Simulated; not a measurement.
## Li+ TFSI- in sulfolane and ethyl methyl carbonate and propylene carbonate at 330 K (89 atoms): support functions against a reference

Wanted: errors and times of a linear-scaling basis for Li+ TFSI- in sulfolane and ethyl methyl carbonate and propylene carbonate at 330 K (89 atoms). A setting counts as converged where the r.m.s. difference of forces stays under 1 % of the r.m.s. force.

Method: Kohn-Sham DFT, PBE+D3(BJ), PAW (set soft_2), plane waves.

**1. The starting structure**

The cell holds 89 atoms: 17 O, 4 S, 22 C, 38 H, 1 N, 6 F and 1 Li. Its edges and angles: a = 10.118 Å, b = 10.118 Å, c = 10.118 Å, α = 90.0°, β = 90.0°, γ = 90.0°. 2 sulfolane, 2 ethyl methyl carbonate, 1 propylene carbonate, 1 Li+, 1 TFSI- placed at random, at 1.34 g/cm³; overlaps pushed apart, then 10 ps at 550 K with Joung-Cheatham ions (J. Phys. Chem. B 112, 9020 (2008)); MMFF94 bonds, angles, torsions, charges and radii (Halgren, J. Comput. Chem. 17, 490 (1996)) in harmonic and 12-6 forms; charges of ions scaled by 0.8. Snapshot after 30 ps at 330 K and fixed volume.

Limits known from the start: The network of contacts between molecules at the start is that of the classical potential that made the cell, and needn't be the one that DFT or experiment would give. The density was typed from a rule of thumb and may lie off the real one at this temperature. Only the Γ point is sampled, in a cell whose shortest periodic width is 10 Å.

**2. Plane-wave single point**

The first run fixes the reference, at a cutoff of 420 eV.

Input file input.yaml:

```yaml
crystal:
  lattice:
    - [10.11785, 0.0, 0.0]
    - [0.0, 10.11785, 0.0]
    - [0.0, 0.0, 10.11785]
  atoms:
    - { symbol: O, position: [0.31866, 0.06368, 0.93244] }
    - { symbol: S, position: [0.41427, 0.01741, 0.83322] }
    - { symbol: O, position: [0.53415, 0.95385, 0.88357] }
    - { symbol: C, position: [0.34506, 0.91596, 0.70423] }
    - { symbol: C, position: [0.38135, 0.9867, 0.5752] }
    - { symbol: C, position: [0.37798, 0.13007, 0.61642] }
    - { symbol: C, position: [0.46114, 0.15049, 0.73463] }
    - { symbol: H, position: [0.24021, 0.91059, 0.72684] }
    - { symbol: H, position: [0.39363, 0.82026, 0.69982] }
    - { symbol: H, position: [0.29525, 0.96265, 0.50687] }
    - { symbol: H, position: [0.47663, 0.95392, 0.54025] }
    - { symbol: H, position: [0.42343, 0.19284, 0.54228] }
    - { symbol: H, position: [0.27803, 0.16748, 0.62224] }
    - { symbol: H, position: [0.56637, 0.1555, 0.71452] }
    - { symbol: H, position: [0.43653, 0.24387, 0.78484] }
    - { symbol: O, position: [0.91895, 0.72245, 0.58434] }
    - { symbol: S, position: [0.83532, 0.8018, 0.66416] }
    - { symbol: O, position: [0.70993, 0.85216, 0.61864] }
    - { symbol: C, position: [0.81154, 0.71788, 0.81374] }
    - { symbol: C, position: [0.88192, 0.79951, 0.92467] }
    - { symbol: C, position: [0.98884, 0.87606, 0.85869] }
    - { symbol: C, position: [0.92737, 0.93262, 0.7343] }
    - { symbol: H, position: [0.84585, 0.61503, 0.81187] }
    - { symbol: H, position: [0.69594, 0.72012, 0.82125] }
    - { symbol: H, position: [0.92239, 0.72747, 0.00511] }
    - { symbol: H, position: [0.81832, 0.87625, 0.96502] }
    - { symbol: H, position: [0.039, 0.94227, 0.91975] }
    - { symbol: H, position: [0.06966, 0.80726, 0.83991] }
    - { symbol: H, position: [0.85651, 0.00842, 0.76705] }
    - { symbol: H, position: [0.00054, 0.97176, 0.66935] }
    - { symbol: C, position: [0.72968, 0.05053, 0.33438] }
    - { symbol: C, position: [0.84746, 0.96294, 0.34956] }
    - { symbol: O, position: [0.93385, 0.97666, 0.24222] }
    - { symbol: C, position: [0.05235, 0.91951, 0.26319] }
    - { symbol: O, position: [0.07912, 0.85661, 0.36131] }
    - { symbol: O, position: [0.11737, 0.91421, 0.14726] }
    - { symbol: C, position: [0.23686, 0.84018, 0.15671] }
    - { symbol: H, position: [0.77014, 0.1509, 0.32849] }
    - { symbol: H, position: [0.65538, 0.0361, 0.41473] }
    - { symbol: H, position: [0.68389, 0.03341, 0.24183] }
    - { symbol: H, position: [0.80836, 0.85853, 0.35083] }
    - { symbol: H, position: [0.90144, 0.98214, 0.44454] }
    - { symbol: H, position: [0.20865, 0.74112, 0.18789] }
    - { symbol: H, position: [0.30915, 0.87042, 0.23606] }
    - { symbol: H, position: [0.28827, 0.83011, 0.06085] }
    - { symbol: C, position: [0.04014, 0.41276, 0.01897] }
    - { symbol: C, position: [0.04169, 0.28638, 0.93917] }
    - { symbol: O, position: [0.91552, 0.27849, 0.88723] }
    - { symbol: C, position: [0.90227, 0.2733, 0.7542] }
    - { symbol: O, position: [0.98559, 0.22836, 0.68311] }
    - { symbol: O, position: [0.8053, 0.34696, 0.71093] }
    - { symbol: C, position: [0.7789, 0.349, 0.56908] }
    - { symbol: H, position: [0.12893, 0.40609, 0.07987] }
    - { symbol: H, position: [0.95275, 0.40362, 0.08532] }
    - { symbol: H, position: [0.04275, 0.50277, 0.9618] }
    - { symbol: H, position: [0.05573, 0.2008, 0.00209] }
    - { symbol: H, position: [0.11098, 0.26734, 0.86438] }
    - { symbol: H, position: [0.77572, 0.24681, 0.53118] }
    - { symbol: H, position: [0.83548, 0.41055, 0.50541] }
    - { symbol: H, position: [0.66469, 0.3795, 0.56197] }
    - { symbol: "N", position: [0.20245, 0.4346, 0.53953] }
    - { symbol: S, position: [0.23586, 0.57492, 0.5959] }
    - { symbol: O, position: [0.21597, 0.5781, 0.73614] }
    - { symbol: O, position: [0.17445, 0.67995, 0.52108] }
    - { symbol: C, position: [0.41199, 0.58539, 0.56275] }
    - { symbol: F, position: [0.44448, 0.68267, 0.47501] }
    - { symbol: F, position: [0.47779, 0.6271, 0.67038] }
    - { symbol: F, position: [0.47002, 0.47414, 0.52276] }
    - { symbol: S, position: [0.17862, 0.44613, 0.38238] }
    - { symbol: O, position: [0.03955, 0.4813, 0.35924] }
    - { symbol: O, position: [0.28827, 0.5121, 0.31157] }
    - { symbol: C, position: [0.18752, 0.27378, 0.33114] }
    - { symbol: F, position: [0.11404, 0.24684, 0.22329] }
    - { symbol: F, position: [0.15803, 0.18393, 0.42669] }
    - { symbol: F, position: [0.31594, 0.23235, 0.30268] }
    - { symbol: C, position: [0.47851, 0.57538, 0.0724] }
    - { symbol: C, position: [0.6058, 0.49109, 0.09627] }
    - { symbol: C, position: [0.60486, 0.42062, 0.22694] }
    - { symbol: O, position: [0.71446, 0.46327, 0.30458] }
    - { symbol: C, position: [0.75934, 0.57347, 0.2419] }
    - { symbol: O, position: [0.85008, 0.64352, 0.28777] }
    - { symbol: O, position: [0.70692, 0.58533, 0.11795] }
    - { symbol: H, position: [0.3843, 0.52038, 0.07936] }
    - { symbol: H, position: [0.47938, 0.6139, 0.97022] }
    - { symbol: H, position: [0.46184, 0.6623, 0.13596] }
    - { symbol: H, position: [0.62857, 0.43373, 0.00357] }
    - { symbol: H, position: [0.5142, 0.42343, 0.28175] }
    - { symbol: H, position: [0.6232, 0.31701, 0.20138] }
    - { symbol: Li, position: [0.00481, 0.68272, 0.39757] }
kpoints:
  mp_grid: { grid: [1, 1, 1] }
hamiltonian:
  xc: pbe
  dispersion: d3bj
scf:
  occupations: { method: fermi_dirac, width: 0.05 }
output:
  forces: true
  stress: true
  populations: intrinsic
  dos:
    method: { smearing: { sigma: 0.1 } }
    de: 0.1
    projected: { site_lists: { C: [C], F: [F], H: [H], Li: [Li], "N": ["N"] } }
  eigenvalues: true
  write_density: true
  write_potential: true
  volumetric_format: npy
  elf: true
```

Command:

```bash
$ dft run input.yaml --threads 4 --pin off --max-ram 8192MiB --backend cpu --events-out ev --progress --plain --runs-dir out
```

Numbers of over 12 decimals in the logs are rounded to 6 here.

What it wrote:

```text
Engine: dft, aarch64-unknown-linux-gnu
Pseudopotentials: kind: paw
Pseudopotential: O, paw, valence charge 6, recommended cutoff 420 eV (normal), O.paw
Pseudopotential: S, paw, valence charge 6, recommended cutoff 420 eV (normal), S.paw
Pseudopotential: C, paw, valence charge 4, recommended cutoff 420 eV (normal), C.paw
Pseudopotential: H, paw, valence charge 1, recommended cutoff 420 eV (normal), H.paw
Pseudopotential: N, paw, valence charge 5, recommended cutoff 420 eV (normal), N.paw
Pseudopotential: F, paw, valence charge 7, recommended cutoff 420 eV (normal), F.paw
Pseudopotential: Li, paw, valence charge 3, recommended cutoff 420 eV (normal), Li.paw
[... 5 lines on functional and potentials left out ...]
Crystal: 89 atoms, lattice volume = 1035.773 Å³
Basis set: ecut = 420 eV, 20197 PW (Γ), exchange–correlation on 144×144×144 points (8 copies of the dense FFT grid, shifted against one another)
Bands: 240, of which v1, the nominal top of the filled ones, is band 151 counted from 1 (150 counted from 0)
Symmetry: 1 space group operations
Space group: P1 (ITA 1), of the structure as read, at distance tolerance 1.0e-4 Å
k-points: 1
[... 15 lines on functional and potentials left out ...]
Initial density: superposition of atomic densities (neutral atoms: chi_scale 0, normalization atom), corrected by the library's trained network
Initial wavefunctions: pseudopotential atomic-orbital guess
Functional: x = pbe(κ = 0.804, μ = 0.219515), c = pbe(β = 0.066725)
SCF iter   1: F=—  HF=-24811.262193 eV  |F-HF|=—  |Δ(HF+E_count)|=         —  Δρ=6.33e-3  dr2=5.90e-1  ethr=1.77e-3  ⟨swp⟩=6.0  Hψ=1151  notcnv=0  defer=22
preconditioner: auto → Resta (q_TF=auto, 2.222 Å⁻¹)  ε∞=2.5  [insulator: Δε(μ)=5.039 eV  Ē_g=16.137 eV  σ=0.050 eV  W_gap=1.00  n_scr=178 (ndim 8)  ℏωp=19.6 eV  f_vac=0.286  D(μ)=0.00/eV (n_scr^D=0)  ε∞_Penn≈2.5]
SCF iter   2: F=—  HF=-24811.096909 eV  |F-HF|=—  |Δ(HF+E_count)|=   1.65e-1  Δρ=3.32e-3  dr2=1.34e-1  ethr=1.95e-4  ⟨swp⟩=2.0  Hψ=413  notcnv=0  defer=84
SCF iter   3: F=—  HF=-24811.073999 eV  |F-HF|=—  |Δ(HF+E_count)|=   2.29e-2  Δρ=1.46e-3  dr2=4.27e-2  ethr=4.45e-5  ⟨swp⟩=2.0  Hψ=301  notcnv=0  defer=84
SCF iter   4: F=—  HF=-24811.061667 eV  |F-HF|=—  |Δ(HF+E_count)|=   1.23e-2  Δρ=5.82e-4  dr2=4.97e-3  ethr=1.41e-5  ⟨swp⟩=5.0  Hψ=302  notcnv=0  defer=84
SCF iter   5: F=—  HF=-24811.060497 eV  |F-HF|=—  |Δ(HF+E_count)|=   1.17e-3  Δρ=3.71e-4  dr2=1.39e-3  ethr=1.65e-6  ⟨swp⟩=2.0  Hψ=415  notcnv=0  defer=85
SCF iter   6: F=—  HF=-24811.060265 eV  |F-HF|=—  |Δ(HF+E_count)|=   2.33e-4  Δρ=1.62e-4  dr2=2.52e-4  ethr=4.59e-7  ⟨swp⟩=2.0  Hψ=294  notcnv=0  defer=85
SCF iter   7: F=—  HF=-24811.060249 eV  |F-HF|=—  |Δ(HF+E_count)|=   1.54e-5  Δρ=4.37e-5  dr2=1.97e-5  ethr=8.33e-8  ⟨swp⟩=2.0  Hψ=294  notcnv=0  defer=85
SCF iter   8: F=—  HF=-24811.061394 eV  |F-HF|=—  |Δ(HF+E_count)|=   1.14e-3  Δρ=2.42e-5  dr2=5.35e-6  ethr=6.53e-9  ⟨swp⟩=2.0  Hψ=306  notcnv=0  defer=85
SCF iter   9: F=—  HF=-24811.061394 eV  |F-HF|=—  |Δ(HF+E_count)|=   1.08e-7  Δρ=6.64e-6  dr2=4.65e-7  ethr=1.77e-9  ⟨swp⟩=2.0  Hψ=292  notcnv=0  defer=85
SCF iter  10: F=—  HF=-24811.061394 eV  |F-HF|=—  |Δ(HF+E_count)|=   1.42e-7  Δρ=4.15e-6  dr2=1.69e-7  ethr=3.31e-11  ⟨swp⟩=19.0  Hψ=2149  notcnv=0
SCF iter  11: F=-24811.061394 eV  HF=-24811.061394 eV  |F-HF|=1.21e-9  |Δ(HF+E_count)|=   1.73e-8  Δρ=1.10e-6  dr2=1.30e-8  ethr=3.31e-11  ⟨swp⟩=10.0  Hψ=1524  notcnv=0
SCF 1 converged in 11 iterations: F = -24811.061394 eV  dr2 = 1.30e-8
  greatest PAW one-centre occupation: 1.000 electrons in one spin orbital (limit 2), on the Li atom at site 88 (counted from 0), in its partial waves of l = 0
WARN: The input density's exchange-correlation potential varies sharply where the density is thin. Do not read a vacuum level from v_tot or v_xc, or from such a field of the output density. On a cell that repeats whose density bears no net charge and no dipole along the vacuum's axis use v_es (v_loc + v_h of the components); [...]
SCF converged after 11 iterations
Free energy (F): -24811.061394 eV
Harris-Foulkes:  -24811.061394 eV  (|F-HF|=1.21e-9)
Internal energy: -24811.061394 eV  (E = F + TS)
E sigma→0 (E₀):  -24811.061394 eV
Fermi energy:    1.658480 eV
--- Per-component energies (eV) ---
  E_band       = -2677.614831
  E_kinetic    = 7380.514974
  E_local      = -28352.805673  (includes V_loc(G=0)·N_el)
  E_nonlocal   = 2036.191612
  E_hartree    = 10948.842855
  E_xc         = -3587.912353
  E_vxc        = -4399.572906  (∫ρ·V_xc dr)
  E_paw        = -8652.711434  (= ΣΔE_a)
  E_vpaw       = -1239.629226  (= ΣTr[D̂ρ^β])
  E_aug_tail   = 0.002175  (compensation charges beyond the density's cutoff)
  E_ewald      = -4578.248377
  E_disp       = -4.935172  (pairwise vdW)
  E_smearing   = -0.000000  (= −TS)
  E_closure    = -0.000000  (closes the sum)
  Σ components = -24811.061394   (vs F -24811.061394, Δ=0.00e0)
--- Forces (eV/Å), atoms counted from 1 ---
  atom   1  O     -0.21660924    -0.40032465    -0.69596393
  atom   2  S      1.24221152    -0.65667468     2.20789042
  atom   3  O     -0.00094079    -0.28705518     0.15114800
  atom   4  C      0.39474738    -0.23802646    -0.25419526
  atom   5  C     -2.55817408    -0.14392339     0.29988687
  atom   6  C      0.56228552     1.18596584    -2.36904432
  atom   7  C     -0.31367581     1.49776427     0.54361299
  atom   8  H     -0.29709144    -0.15672700    -0.27733923
  atom   9  H     -0.17444344    -0.17536032     0.83941896
  atom  10  H      1.33061661     0.26671732     0.18686233
  atom  11  H      0.35118015    -0.19668558    -0.30053359
  atom  12  H     -0.03583189     0.23677454    -0.72480673
  atom  13  H     -0.45886116     0.00977959     0.56012546
  atom  14  H      0.38239034    -0.53847085    -0.06689007
[...]
atom  88  H     -0.03539375    -0.37767166     0.46571778
  atom  89  Li    -0.14273898    -0.14492183     0.63100479
  max |Σ_I F_I| component: 4.98e-5 eV/Å
--- Stress (GPa, compression-positive) ---
        1.045560       0.015754      -0.407349
        0.015754       2.365494      -0.863218
       -0.407348      -0.863218       2.348579
  P = ⅓ Tr σ = 1.9199 GPa (19.199 kbar)
--- Band table (eV) ---
  k-point 0: bands = ["-43.7730", "-28.0053", "-27.7995", "-25.8038", [... 224 levels ...], "10.5876", "10.6724", "10.7025", "10.7296", "10.8340", "10.9114", "10.9715", "11.0146", "11.0629", "11.0831", "11.1544", "11.2322"]
--- intrinsic populations: 89 sites ---
  site symbol       q [e]
     0      O      6.9121
     1      S      3.9673
     2      O      6.9368
[...]
88     Li      2.2656
  spilling = 0.000000 (of n_electrons = 302.000000)
```

Wall time 16 s (4 threads of Arm Neoverse V1, shared host); peak memory 1.2 GiB; 57 s of CPU time.

The column dr2 measures how far the density is from self-consistency, as an energy; F and HF (Harris–Foulkes) agree once it is small.

The program notes that the exchange-correlation potential is rough where the density is thin.

Read from the output:

* free energy: -24811.0614 eV
* free energy per atom: -278.7760 eV/atom
* SCF cycles: 11
* pressure: 1.92 GPa
* r.m.s. force component: 1.012 eV/Å
* longest force: 4.236 eV/Å
* Fermi energy: 1.658 eV
* gap (highest filled to lowest empty level): 4.776 eV

The r.m.s. force component of 1.0 eV/Å and the pressure of 1.9 GPa set the scale for the differences below.

**3. Support functions low**

With localised support functions most steps grow linearly with size, though the diagonalisation grows faster unless the density matrix is cut; this run measures error and cost at this size.

This step: Kohn-Sham DFT, PBE+D3(BJ), PAW (set soft_2), localised support functions (low).

input.yaml, the sections that differ from step 2:

```yaml
scf:
  occupations: { method: fermi_dirac, width: 0.05 }
  eigensolver: { kind: { support_functions: { accuracy: low } } }
  max_iter: 150
output:
  forces: true
  eigenvalues: true
# crystal, kpoints, hamiltonian: as in step 2
```

What it wrote:

```text
Warning: scf.eigensolver.kind.support_functions: disabling space-group detection — the functions' gradient is summed over unrotated k-points, so no spatial operation reduces the k-mesh or symmetrises the density; time reversal is kept, so that k and −k are solved as one point where they differ and the mesh holds both, and exact exchange and, on two spinor components, a DFT+U term hold to it where the run has them: [...]
settings of this run that can trade accuracy for cost: scf.eigensolver.kind.support_functions; scf.eigensolver.kind.support_functions.accuracy: low [...]
[...]
Crystal: 89 atoms, lattice volume = 1035.773 Å³
Basis set: ecut = 420 eV, 20197 PW (Γ), exchange–correlation on 150×150×150 points (8 copies of the dense FFT grid, shifted against one another)
Bands: 182, of which v1, the nominal top of the filled ones, is band 151 counted from 1 (150 counted from 0)
Symmetry: 1 space group operations
k-points: 1
[...]
SCF iter   1: F=—  HF=-24875.951425 eV  |F-HF|=—  |Δ(HF+E_count)|=         —  Δρ=1.91e-1  dr2=8.75e2  ethr=1.00e-1
[...]
SCF iter  14: F=—  HF=-24811.472495 eV  |F-HF|=—  |Δ(HF+E_count)|=   8.59e-4  Δρ=3.38e-5  dr2=2.71e-5  ethr=3.14e-8  κ⁻¹=8.7e-5(r=7)
SCF iter  15: F=-24811.473193 eV  HF=-24811.473195 eV  |F-HF|=2.04e-6  |Δ(HF+E_count)|=   7.00e-4  Δρ=1.56e-5  dr2=5.81e-6  ethr=8.97e-9
SCF 1 converged in 15 iterations: F = -24811.481843 eV  dr2 = 5.81e-6
[...]
SCF converged after 15 iterations
Stability not checked: this state was not tested for a lower state beside it, because the mixer in use, unlike msr1, does not test its closes by its own steps (another_mixer; see scf.mixing.algorithm and scf.lower_state_search)
Free energy (F): -24811.481843 eV
[...]
Internal energy: -24811.481843 eV  (E = F + TS)
E sigma→0 (E₀):  -24811.481843 eV
Fermi energy:    1.657746 eV
[...]
Σ components = -24811.481843   (vs F -24811.481843, Δ=0.00e0)
--- Forces (eV/Å), atoms counted from 1 ---
  atom   1  O     -0.21484380    -0.40040040    -0.69838198
  atom   2  S      1.24258917    -0.65690378     2.20951811
  atom   3  O     -0.00335539    -0.28566194     0.14874873
  atom   4  C      0.39094867    -0.24732257    -0.24932856
[...]
atom  89  Li    -0.14239050    -0.14521765     0.63162549
  max |Σ_I F_I| component: 2.02e-3 eV/Å
--- Band table (eV) ---
[...]
```

Run time: 1.8 min. Hardware: 4 threads; peak memory 2.9 GiB; 6.9 min of CPU time.

The program notes that the band table was not solved further than the SCF left it and it switched symmetry off.

Keys that differ from the reference: support_functions.accuracy = "low" and scf.max_iter = 150.

Forces differ from the reference by 5.7 meV/Å r.m.s., 0.56 % of their size, within a tolerance of 1 %; the energy by -4.7 meV/atom. It took 1.8 min and 15 cycles; the reference's time can't be set against it, since the two runs asked for unlike analyses.

**4. Support functions medium**

The cell is solved in localised support functions. Besides, the program derives a nominal cutoff of 631 eV for this run, against the reference's 420.

This step: Kohn-Sham DFT, PBE+D3(BJ), PAW (set soft_2), localised support functions (medium).

input.yaml, the sections that differ from step 3:

```yaml
scf:
  occupations: { method: fermi_dirac, width: 0.05 }
  eigensolver: { kind: { support_functions: { accuracy: medium } } }
  max_iter: 150
# crystal, kpoints, hamiltonian, output: as in step 3
```

What it wrote:

```text
[...]
Warning: basis.ecutwfc = 631 eV, auto-derived: no grid that the accuracy of the support functions lays serves the files at the lower one that their records recommend; a deck with other species or settings can derive another value
[...]
Crystal: 89 atoms, lattice volume = 1035.773 Å³
Basis set: ecut = 631 eV, 37385 PW (Γ), exchange–correlation on 180×180×180 points (8 copies of the dense FFT grid, shifted against one another)
Bands: 182, of which v1, the nominal top of the filled ones, is band 151 counted from 1 (150 counted from 0)
Symmetry: 1 space group operations
k-points: 1
[...]
SCF iter   1: F=—  HF=-24875.974373 eV  |F-HF|=—  |Δ(HF+E_count)|=         —  Δρ=1.91e-1  dr2=8.75e2  ethr=1.00e-1
[...]
SCF iter  16: F=—  HF=-24811.474170 eV  |F-HF|=—  |Δ(HF+E_count)|=   5.63e-4  Δρ=9.89e-6  dr2=1.92e-6  ethr=1.91e-9  κ⁻¹=8.0e-5(r=7)
SCF iter  17: F=-24811.474170 eV  HF=-24811.474170 eV  |F-HF|=2.55e-7  |Δ(HF+E_count)|=   1.15e-7  Δρ=3.76e-6  dr2=5.76e-7  ethr=6.35e-10
SCF 1 converged in 17 iterations: F = -24811.481949 eV  dr2 = 5.76e-7
[...]
SCF converged after 17 iterations
[...]
Free energy (F): -24811.481949 eV
[...]
Internal energy: -24811.481949 eV  (E = F + TS)
E sigma→0 (E₀):  -24811.481949 eV
Fermi energy:    1.657828 eV
[...]
Σ components = -24811.481949   (vs F -24811.481949, Δ=0.00e0)
--- Forces (eV/Å), atoms counted from 1 ---
  atom   1  O     -0.21490967    -0.40034703    -0.69839112
  atom   2  S      1.24281161    -0.65689513     2.20993484
  atom   3  O     -0.00338882    -0.28556037     0.14873278
  atom   4  C      0.39101229    -0.24720746    -0.24926900
[...]
atom  89  Li    -0.14257202    -0.14517090     0.63153028
  max |Σ_I F_I| component: 1.59e-3 eV/Å
--- Band table (eV) ---
[...]
```

Wall time 2 min (4 threads); peak memory 3.2 GiB; 7.8 min of CPU time.

Keys that differ from the reference: support_functions.accuracy = "medium" and scf.max_iter = 150.

Forces differ from the reference by 5.6 meV/Å r.m.s., 0.56 % of their size, within a tolerance of 1 %; the energy by -4.7 meV/atom. It took 2 min and 17 cycles; the reference's time can't be set against it, since the two runs asked for unlike analyses.

(Part 1 of 3 ends here.)

[Logs are printed without paths, hosts, clocks, repeated set-up lines and the standing remarks that a program may print on its own settings, such as how far it seeks lower states.]

[Hosts, paths, dates, database ids (printed as entryN), source tags and the programs' standing remarks are cut or masked in the printed files.]

[The MMFF94 radii named for the starting cell were scaled by 0.96; in molecules described by MMFF94, hydrogen bound to N, O or S took a small fixed 12-6 site in their place.]
